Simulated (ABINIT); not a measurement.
**MgO (Fm-3m): G0W0 in ABINIT against the wavefunction cutoff in GW**

Aim: move the wavefunction cutoff in GW of a G0W0 run on MgO (Fm-3m) over a wide range.

Program: ABINIT 10.8.3. Level of theory: PBE and many-body steps on it, plane waves. Results are calculated unless marked as measured.

## (1) The structure

Symmetry: Fm-3m, No. 225, cubic system. The conventional cell has a = 4.194 Å, b = 4.194 Å, c = 4.194 Å, α = 90.00°, β = 90.00°, γ = 90.00°. Nearest to Mg lie 6 O at 2.10 Å. Nearest to O lie 6 Mg at 2.10 Å. Farther neighbours and most contacts between anions are not listed.

The cell and positions are those that the Materials Project relaxed with its own functionals (PBE, PBE+U or r2SCAN), kept fixed.

## (2) Screening, 4×4×4 mesh, 21 bands, screening to 130.6 eV

This step: ABINIT 10.8.3; RPA screening on PBE, plane waves, norm-conserving pseudopotentials.

The RPA dielectric matrix is built and inverted for each q.

run.abi reads:

```
acell 3*1.0 Angstrom
rprim 
  -0.000000000000 2.097001392700 2.097001392700
  2.097001392700 -0.000000000000 2.097001392700
  2.097001392700 2.097001392700 -0.000000000000
ntypat 2
znucl 12 8
natom 2
typat 1 2
xred 
  0.000000000000 0.000000000000 0.000000000000
  0.500000000000 0.500000000000 0.500000000000
pp_dirpath "pseudos"
pseudos "Mg.upf, O.upf"
ecut 38
ngkpt 4 4 4
nshiftk 1
shiftk 0 0 0
kptopt 1
chksymbreak 0
istwfk *1
occopt 1
irdwfk 1
optdriver 3
nband 21
ecuteps 4.8
inclvkb 2
awtr 1
symchi 1
ecutwfn 11.4
indata_prefix "in"
outdata_prefix "out"
tmpdata_prefix "tmp"
```

On the command line:

```console
$ OMP_NUM_THREADS=1 mpirun -n 4 abinit run.abi > log
```

The program printed:

```text
.Version 10.8.3 of ABINIT. v10.8.2 released Aug 2026.

 Symmetries : space group Fm -3 m (#225); Bravais cF (face-center cubic)
[... echo of the input left out ...]
== DATASET  1 ==================================================================
-   mpi_nproc: 4, omp_nthreads: 1 (-1 if OMP is not activated)

--- !DatasetInfo
iteration_state: {dtset: 1, }
dimensions: {natom: 2, nkpt: 8, mband: 21, nsppol: 1, nspinor: 1, nspden: 1, mpw: 259, }
cutoff_energies: {ecut:  11.4, pawecutdg:  -1.0, }
electrons: {nelect:   1.60000000E+01, charge:   0.00000000E+00, occopt:   1.00000000E+00, tsmear:   1.00000000E-02, }

 SCREENING: Calculation of the susceptibility and dielectric matrices

 Based on a program developped by R.W. Godby, V. Olevano, G. Onida, and L. Reining.
 Incorporated in ABINIT by V. Olevano, G.-M. Rignanese, and M. Torrent.
.Using double precision arithmetic ; gwpc =  8

[... cell and pseudopotentials left out ...]
--------------------------------------------------------------------------------

 ==== K-mesh for the wavefunctions ====
 Number of points in the irreducible wedge :     8
[... list of points left out ...]
 Together with 48 symmetry operations and time-reversal symmetry
 yields    64 points in the full Brillouin Zone.

 ==== Q-mesh for the screening function ====
 Number of points in the irreducible wedge :     8
[... list of points left out ...]
 Together with 48 symmetry operations and time-reversal symmetry
 yields    64 points in the full Brillouin Zone.

 setmesh: FFT mesh size selected  =    15x   15x   15
          total number of points  =         3375

 vcoul_init : cutoff-mode = AUXILIARY_FUNCTION
 q-points for optical limit:   1
     1)      0.000010    0.000020    0.000030

- screening: taking advantage of time-reversal symmetry
- Maximum band index for partially occupied states nbvw = 8
- Remaining bands to be divided among processors   nbcw = 13
- Number of bands treated by each node ~3

 Number of electrons calculated from density =   15.4993; Expected =   16.0000
 average of density, n =  0.124535
 r_s =    1.2422
 omega_plasma =   34.0409 [eV]

 calculating chi0 at frequencies [eV] :
  1    0.000000E+00    0.000000E+00
  2    0.000000E+00    3.404085E+01

--------------------------------------------------------------------------------
  q-point number  1        q = ( 0.000000, 0.000000, 0.000000) [r.l.u.]
--------------------------------------------------------------------------------
[... chi0 elements left out ...]
 For q-point:  0.000010 0.000020 0.000030
  dielectric constant =   3.3169
  dielectric constant without local fields =   3.5161

  Average fulfillment of the sum rule on Im[epsilon] for q-point    1 :     18.74  [%]
[... wings left out ...]
  q-point number  2        q = ( 0.250000, 0.000000, 0.000000) [r.l.u.]
--------------------------------------------------------------------------------
[... chi0 elements left out ...]
  Average fulfillment of the sum rule on Im[epsilon] for q-point    2 :     41.68  [%]

 [... 6 further q-points ...]
```

Wall time 2.8 s (4 MPI ranks of Arm Neoverse N1, shared host); peak memory 0.07 GiB; 11 s of CPU time.

Numbers from this step:

```yaml
eps_infinity_with_local_fields_on_this_mesh_along_the_program_s_q_direction: 3.317
the_same_without_local_fields: 3.516
plasma_frequency: 34.04 eV
plane_waves_in_the_screening_matrix: 59
```

Local fields lower ε∞ by 6 %. On a Γ-centred mesh this coarse the value itself is usually too large, while a short band sum pulls it down.

## (3) 11.4 Ha

This step: G0W0 on PBE, plane waves, norm-conserving pseudopotentials.

Changes to run.abi since step 2:

```diff
@@ -23,8 +23,15 @@
 irdwfk 1
-optdriver 3
+optdriver 4
 nband 21
+gwcalctyp 0
+ecutsigx 11.4
+symsigma 1
+nkptgw 1
+kptgw 
+  0.0000000000 0.0000000000 0.0000000000
+bdgw 
+  6 12
 ecuteps 4.8
-inclvkb 2
-awtr 1
-symchi 1
+irdscr 1
+ppmodel 1
 ecutwfn 11.4
```

The program printed:

```text
.Version 10.8.3 of ABINIT. v10.8.2 released Aug 2026.

 Symmetries : space group Fm -3 m (#225); Bravais cF (face-center cubic)
[... echo of the input left out ...]
== DATASET  1 ==================================================================
-   mpi_nproc: 4, omp_nthreads: 1 (-1 if OMP is not activated)

--- !DatasetInfo
iteration_state: {dtset: 1, }
dimensions: {natom: 2, nkpt: 8, mband: 21, nsppol: 1, nspinor: 1, nspden: 1, mpw: 259, }
cutoff_energies: {ecut:  11.4, pawecutdg:  -1.0, }
electrons: {nelect:   1.60000000E+01, charge:   0.00000000E+00, occopt:   1.00000000E+00, tsmear:   1.00000000E-02, }

 SIGMA: Calculation of the GW corrections

 Based on a program developped by R.W. Godby, V. Olevano, G. Onida, and L. Reining.
 Incorporated in ABINIT by V. Olevano, G.-M. Rignanese, and M. Torrent.
.Using double precision arithmetic ; gwpc =  8

[... cell and pseudopotentials left out ...]
--------------------------------------------------------------------------------

 ==== K-mesh for the wavefunctions ====
 Number of points in the irreducible wedge :     8
[... list of points left out ...]
 Together with 48 symmetry operations and time-reversal symmetry
 yields    64 points in the full Brillouin Zone.

 ==== Q-mesh for screening function ====
 Number of points in the irreducible wedge :     8
[... list of points left out ...]
 Together with 48 symmetry operations and time-reversal symmetry
 yields    64 points in the full Brillouin Zone.

 vcoul_init : cutoff-mode = AUXILIARY_FUNCTION
 q-points for optical limit:   1
     1)      0.000010    0.000020    0.000030
 setmesh: FFT mesh size selected  =    18x   18x   18
          total number of points  =         5832

 Number of electrons calculated from density =   15.4993; Expected =   16.0000
 average of density, n =  0.124535
 r_s =    1.2422
 omega_plasma =   34.0409 [eV]

 === KS Band Gaps ===
  >>>> For spin  1
   Minimum direct gap =   4.8948 [eV], located at k-point      :   0.0000  0.0000  0.0000
   Fundamental gap    =   4.8948 [eV], Top of valence bands at :   0.0000  0.0000  0.0000
                                       Bottom of conduction at :   0.0000  0.0000  0.0000
 SIGMA fundamental parameters:
 PLASMON POLE MODEL  1
 number of plane-waves for SigmaX                  259
 number of plane-waves for SigmaC and W             59
 number of plane-waves for wavefunctions           259
 number of bands                                    21
 number of independent spin polarizations            1
 number of spinorial components                      1
 number of k-points in IBZ                           8
 number of q-points in IBZ                           8
 number of symmetry operations                      48
 number of k-points in BZ                           64
 number of q-points in BZ                           64
 number of frequencies for dSigma/dE                 9
 frequency step for dSigma/dE [eV]                0.25
 number of omega for Sigma on real axis              0
 max omega for Sigma on real axis  [eV]           0.00
 zcut for avoiding poles [eV]                     0.10

 EPSILON^-1 parameters (SCR file):
 dimension of the eps^-1 matrix on file             59
 dimension of the eps^-1 matrix used                59
 number of plane-waves for wavefunctions           259
 number of bands                                    21
 number of q-points in IBZ                           8
 number of frequencies                               2
 number of real frequencies                          1
 number of imag frequencies                          1

 matrix elements of self-energy operator (all in [eV])

 Perturbative Calculation

--- !SelfEnergy_ee
iteration_state: {dtset: 1, }
kpoint     : [   0.000,    0.000,    0.000, ]
spin       : 1
KS_gap     :    4.895
QP_gap     :    7.088
Delta_QP_KS:    2.193
data: !SigmaeeData |
     Band     E0 <VxcDFT>   SigX SigC(E0)      Z dSigC/dE  Sig(E)    E-E0       E
        6   4.841 -19.593 -24.526   4.426   0.816  -0.225 -20.007  -0.414   4.427
        7   4.841 -19.593 -24.526   4.426   0.816  -0.225 -20.007  -0.414   4.427
        8   4.841 -19.593 -24.526   4.426   0.816  -0.225 -20.007  -0.414   4.427
        9   9.736 -13.365  -8.221  -3.067   0.857  -0.167 -11.586   1.779  11.515
       10  20.877  -9.856  -3.697  -3.785   0.867  -0.153  -7.797   2.059  22.936
       11  20.877  -9.856  -3.697  -3.785   0.867  -0.153  -7.797   2.059  22.936
       12  20.877  -9.856  -3.697  -3.785   0.867  -0.153  -7.797   2.059  22.936

== END DATASET(S) ==============================================================
================================================================================

 -outvars: echo values of variables after computation  --------
           etotal      0.0000000000E+00
            nband          21
             nkpt           8
          spgroup         225
 [... the other variables as echoed above ...]

 Calculation completed.
```

The job ended after 2.4 s (4 MPI ranks; peak memory 0.07 GiB; 9.4 s of CPU time).

This step gave:

- G0W0 gap on the points computed: 7.088 eV
- starting gap on the mesh: 4.895 eV
- k of the valence top: 0, 0, 0
- k of the conduction bottom: 0, 0, 0
- Z at the valence top: 0.816
- Z at the conduction bottom: 0.857
- least direct G0W0 gap on the computed points: 7.088 eV

## (4) Screening, 4×4×4 mesh, 21 bands, screening to 130.6 eV

This step: RPA screening on PBE, plane waves, norm-conserving pseudopotentials.

Changes to run.abi since step 3:

```diff
@@ -23,16 +23,9 @@
 irdwfk 1
-optdriver 4
+optdriver 3
 nband 21
-gwcalctyp 0
-ecutsigx 11.4
-symsigma 1
-nkptgw 1
-kptgw 
-  0.0000000000 0.0000000000 0.0000000000
-bdgw 
-  6 12
 ecuteps 4.8
-irdscr 1
-ppmodel 1
-ecutwfn 11.4
+inclvkb 2
+awtr 1
+symchi 1
+ecutwfn 19
 indata_prefix "in"
```

The program printed:

```text
.Version 10.8.3 of ABINIT. v10.8.2 released Aug 2026.

 Symmetries : space group Fm -3 m (#225); Bravais cF (face-center cubic)
[... echo of the input left out ...]
== DATASET  1 ==================================================================
-   mpi_nproc: 4, omp_nthreads: 1 (-1 if OMP is not activated)

--- !DatasetInfo
iteration_state: {dtset: 1, }
dimensions: {natom: 2, nkpt: 8, mband: 21, nsppol: 1, nspinor: 1, nspden: 1, mpw: 531, }
cutoff_energies: {ecut:  19.0, pawecutdg:  -1.0, }
electrons: {nelect:   1.60000000E+01, charge:   0.00000000E+00, occopt:   1.00000000E+00, tsmear:   1.00000000E-02, }

 SCREENING: Calculation of the susceptibility and dielectric matrices

 Based on a program developped by R.W. Godby, V. Olevano, G. Onida, and L. Reining.
 Incorporated in ABINIT by V. Olevano, G.-M. Rignanese, and M. Torrent.
.Using double precision arithmetic ; gwpc =  8

[... cell and pseudopotentials left out ...]
--------------------------------------------------------------------------------

 ==== K-mesh for the wavefunctions ====
 Number of points in the irreducible wedge :     8
[... list of points left out ...]
 Together with 48 symmetry operations and time-reversal symmetry
 yields    64 points in the full Brillouin Zone.

 ==== Q-mesh for the screening function ====
 Number of points in the irreducible wedge :     8
[... list of points left out ...]
 Together with 48 symmetry operations and time-reversal symmetry
 yields    64 points in the full Brillouin Zone.

 setmesh: FFT mesh size selected  =    15x   15x   15
          total number of points  =         3375

 vcoul_init : cutoff-mode = AUXILIARY_FUNCTION
 q-points for optical limit:   1
     1)      0.000010    0.000020    0.000030

- screening: taking advantage of time-reversal symmetry
- Maximum band index for partially occupied states nbvw = 8
- Remaining bands to be divided among processors   nbcw = 13
- Number of bands treated by each node ~3

 Number of electrons calculated from density =   15.9471; Expected =   16.0000
 average of density, n =  0.128132
 r_s =    1.2305
 omega_plasma =   34.5291 [eV]

 calculating chi0 at frequencies [eV] :
  1    0.000000E+00    0.000000E+00
  2    0.000000E+00    3.452909E+01

--------------------------------------------------------------------------------
  q-point number  1        q = ( 0.000000, 0.000000, 0.000000) [r.l.u.]
--------------------------------------------------------------------------------
[... chi0 elements left out ...]
 For q-point:  0.000010 0.000020 0.000030
  dielectric constant =   3.1839
  dielectric constant without local fields =   3.3774

  Average fulfillment of the sum rule on Im[epsilon] for q-point    1 :     19.24  [%]
[... wings left out ...]
  q-point number  2        q = ( 0.250000, 0.000000, 0.000000) [r.l.u.]
--------------------------------------------------------------------------------
[... chi0 elements left out ...]
  Average fulfillment of the sum rule on Im[epsilon] for q-point    2 :     39.83  [%]

 [... 6 further q-points ...]
```

Wall time 2.9 s (4 MPI ranks); peak memory 0.07 GiB; 11 s of CPU time.

Numbers from this step:

```
ε∞ with local fields, on this mesh, along the program's q direction : 3.184
the same without local fields                                       : 3.377
plasma frequency                                                    : 34.53 eV
plane waves in the screening matrix                                 : 59
```

## (5) 19 Ha

The self-energy is evaluated for the states that the input lists, and the levels follow from it, in one-shot runs by the linearised quasiparticle equation.

This step: G0W0 on PBE, plane waves, norm-conserving pseudopotentials.

Changes to run.abi since step 4:

```diff
@@ -23,8 +23,15 @@
 irdwfk 1
-optdriver 3
+optdriver 4
 nband 21
+gwcalctyp 0
+ecutsigx 19
+symsigma 1
+nkptgw 1
+kptgw 
+  0.0000000000 0.0000000000 0.0000000000
+bdgw 
+  6 12
 ecuteps 4.8
-inclvkb 2
-awtr 1
-symchi 1
+irdscr 1
+ppmodel 1
 ecutwfn 19
```

The program printed:

```text
.Version 10.8.3 of ABINIT. v10.8.2 released Aug 2026.

 Symmetries : space group Fm -3 m (#225); Bravais cF (face-center cubic)
[... echo of the input left out ...]
== DATASET  1 ==================================================================
-   mpi_nproc: 4, omp_nthreads: 1 (-1 if OMP is not activated)

--- !DatasetInfo
iteration_state: {dtset: 1, }
dimensions: {natom: 2, nkpt: 8, mband: 21, nsppol: 1, nspinor: 1, nspden: 1, mpw: 531, }
cutoff_energies: {ecut:  19.0, pawecutdg:  -1.0, }
electrons: {nelect:   1.60000000E+01, charge:   0.00000000E+00, occopt:   1.00000000E+00, tsmear:   1.00000000E-02, }

 SIGMA: Calculation of the GW corrections

 Based on a program developped by R.W. Godby, V. Olevano, G. Onida, and L. Reining.
 Incorporated in ABINIT by V. Olevano, G.-M. Rignanese, and M. Torrent.
.Using double precision arithmetic ; gwpc =  8

[... cell and pseudopotentials left out ...]
--------------------------------------------------------------------------------

 ==== K-mesh for the wavefunctions ====
 Number of points in the irreducible wedge :     8
[... list of points left out ...]
 Together with 48 symmetry operations and time-reversal symmetry
 yields    64 points in the full Brillouin Zone.

 ==== Q-mesh for screening function ====
 Number of points in the irreducible wedge :     8
[... list of points left out ...]
 Together with 48 symmetry operations and time-reversal symmetry
 yields    64 points in the full Brillouin Zone.

 vcoul_init : cutoff-mode = AUXILIARY_FUNCTION
 q-points for optical limit:   1
     1)      0.000010    0.000020    0.000030
 setmesh: FFT mesh size selected  =    24x   24x   24
          total number of points  =        13824

 Number of electrons calculated from density =   15.9471; Expected =   16.0000
[...]
number of q-points in BZ                           64
 number of frequencies for dSigma/dE                 9
 frequency step for dSigma/dE [eV]                0.25
 number of omega for Sigma on real axis              0
 max omega for Sigma on real axis  [eV]           0.00
 zcut for avoiding poles [eV]                     0.10

 EPSILON^-1 parameters (SCR file):
 dimension of the eps^-1 matrix on file             59
 dimension of the eps^-1 matrix used                59
 number of plane-waves for wavefunctions           531
 number of bands                                    21
 number of q-points in IBZ                           8
 number of frequencies                               2
 number of real frequencies                          1
 number of imag frequencies                          1

 matrix elements of self-energy operator (all in [eV])

 Perturbative Calculation

--- !SelfEnergy_ee
iteration_state: {dtset: 1, }
kpoint     : [   0.000,    0.000,    0.000, ]
spin       : 1
KS_gap     :    4.895
QP_gap     :    7.089
Delta_QP_KS:    2.194
data: !SigmaeeData |
     Band     E0 <VxcDFT>   SigX SigC(E0)      Z dSigC/dE  Sig(E)    E-E0       E
        6   4.841 -20.128 -25.467   4.576   0.810  -0.234 -20.746  -0.619   4.222
        7   4.841 -20.128 -25.467   4.576   0.810  -0.234 -20.746  -0.619   4.222
        8   4.841 -20.128 -25.467   4.576   0.810  -0.234 -20.746  -0.619   4.222
        9   9.736 -13.558  -8.672  -3.046   0.856  -0.168 -11.982   1.576  11.312
       10  20.877  -9.708  -3.700  -3.799   0.852  -0.174  -7.825   1.883  22.760
       11  20.877  -9.708  -3.700  -3.799   0.852  -0.174  -7.825   1.883  22.760
       12  20.877  -9.708  -3.700  -3.799   0.852  -0.174  -7.825   1.883  22.760

== END DATASET(S) ==============================================================
================================================================================

 -outvars: echo values of variables after computation  --------
           etotal      0.0000000000E+00
            nband          21
             nkpt           8
          spgroup         225
 [... the other variables as echoed above ...]

 Calculation completed.
```

The job ended after 2.5 s (4 MPI ranks; peak memory 0.08 GiB).

Numbers from this step:

```yaml
g0w0_gap_on_the_points_computed: 7.090 eV
starting_gap_on_the_mesh: 4.895 eV
k_of_the_valence_top: 0, 0, 0
k_of_the_conduction_bottom: 0, 0, 0
z_at_the_valence_top: 0.81
z_at_the_conduction_bottom: 0.856
least_direct_g0w0_gap_on_the_computed_points: 7.090 eV
```

The gap on the mesh goes from 4.89 eV to 7.09 eV, a correction of +2.20 eV.

## (6) Screening, 4×4×4 mesh, 21 bands, screening to 130.6 eV

This step: RPA screening on PBE, plane waves, norm-conserving pseudopotentials.

Changes to run.abi since step 5:

```diff
@@ -23,16 +23,9 @@
 irdwfk 1
-optdriver 4
+optdriver 3
 nband 21
-gwcalctyp 0
-ecutsigx 19
-symsigma 1
-nkptgw 1
-kptgw 
-  0.0000000000 0.0000000000 0.0000000000
-bdgw 
-  6 12
 ecuteps 4.8
-irdscr 1
-ppmodel 1
-ecutwfn 19
+inclvkb 2
+awtr 1
+symchi 1
+ecutwfn 28.5
 indata_prefix "in"
```

The program printed:

```text
.Version 10.8.3 of ABINIT. v10.8.2 released Aug 2026.

 Symmetries : space group Fm -3 m (#225); Bravais cF (face-center cubic)
[... echo of the input left out ...]
== DATASET  1 ==================================================================
-   mpi_nproc: 4, omp_nthreads: 1 (-1 if OMP is not activated)

--- !DatasetInfo
iteration_state: {dtset: 1, }
dimensions: {natom: 2, nkpt: 8, mband: 21, nsppol: 1, nspinor: 1, nspden: 1, mpw: 934, }
cutoff_energies: {ecut:  28.5, pawecutdg:  -1.0, }
[...]
--------------------------------------------------------------------------------
[... chi0 elements left out ...]
 For q-point:  0.000010 0.000020 0.000030
  dielectric constant =   3.1443
  dielectric constant without local fields =   3.3355

  Average fulfillment of the sum rule on Im[epsilon] for q-point    1 :     19.39  [%]
[... wings left out ...]
  q-point number  2        q = ( 0.250000, 0.000000, 0.000000) [r.l.u.]
--------------------------------------------------------------------------------
[... chi0 elements left out ...]
  Average fulfillment of the sum rule on Im[epsilon] for q-point    2 :     39.93  [%]

 [... 6 further q-points ...]
```

Elapsed: 3.4 s, on 4 MPI ranks; peak memory 0.3 GiB.

This step gave:

```yaml
eps_infinity_with_local_fields_on_this_mesh_along_the_program_s_q_direction: 3.144
the_same_without_local_fields: 3.336
plasma_frequency: 34.58 eV
plane_waves_in_the_screening_matrix: 59
```

(Continued in part 2 of 2.)

[Paths, hosts, dates, memory and timing lines, banners, echoed tables and standing remarks are left out of the program output.]

[Logs are printed without paths, hosts, clocks, repeated set-up lines and the standing remarks that a program may print on its own settings, such as how far it seeks lower states.]

[Runs of the session that timed out or met a known fault of the program may be left out.]

[Hosts, paths, dates, database ids (printed as entryN), source tags and the programs' standing remarks are cut or masked in the printed files.]

[G0W0 gaps are taken among the corrected bands and points alone; a level outside them can change the order at an edge.]

[Where the unnamed code stands beside ABINIT at settings called matched, ABINIT's density can come from a denser mesh and the files from another edition; pairs whose starting gaps differed by over 0.03 eV were left out, so agreement reads better than it is.]
